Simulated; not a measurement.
# Bilayer T-PbI2 in a field along the normal: induced dipole (PBEsol)

A gate puts a field across bilayer T-PbI2. How large is the induced dipole, and what happens to the gap?

All values are computed: unnamed code, PBEsol, plane waves, no spin–orbit coupling; sawtooth field with a dipole correction, atoms held at their zero-field places, cell area 17.97 Å². The field is the one in the vacuum. Energy changes count from the zero-field run.

```
field (V/Å)  dipole (e·Å)  energy change (meV)  gap on the path (eV)
       0.05         0.055                 -1.4                  2.21
        0.1         0.110                 -5.5                  2.20
        0.2             ?                    ?                     ?
        0.3         0.331                -49.6                  2.08
        0.4         0.441                -88.1                  1.98
```

**Fit.** A least-squares line through the shown values, as rounded, is dipole = 0.000 + 1.1 × field (V/Å); it misses them by 0.001 e·Å at most. The fit misses the rows by 0.000 e·Å on average, and their plain mean by 0.152 e·Å, so the fit does better. The slope is the electronic polarisability of the cell, α = 1.1 e·Å²/V. It also sets the energy, −αF²/2 for a sheet without a dipole of its own: -88.0 meV at 0.4 V/Å. From the weakest to the strongest field the gap on the path changes by -0.23 eV, since the field shifts the levels of one sheet against the other.

**The withheld row.** The prediction is 0.000 + 1.1 × (0.2) = 0.220 e·Å. The run gave dipole 0.220 e·Å, energy change -22.0 meV, gap on the path 2.15 eV. The miss in dipole is +0.000 e·Å, within the scatter of the fitted rows. The mean of the shown rows would have missed by -0.014 e·Å.

Ions don't move, so the lattice part of the screening is missing; semilocal functionals overestimate polarisabilities somewhat.

Measured cost of this study's runs, whether or not they are used above (PbI2, 6 atoms, k-mesh 6×6×1, cutoff 420 eV), all on 4 threads of Arm Neoverse V1, shared host:

| run | level | runs | wall time |
| --- | --- | --- | --- |
| relaxation of atoms | PBEsol+D3(BJ) | 1 | 10 s |
| SCF, states at listed k-points and DOS | PBEsol | 1 | 23 s |
| SCF and bands | PBEsol | 5 | 55 s each |

[Logs are printed without paths, hosts, clocks, repeated set-up lines and the standing remarks that a program may print on its own settings, such as how far it seeks lower states.]
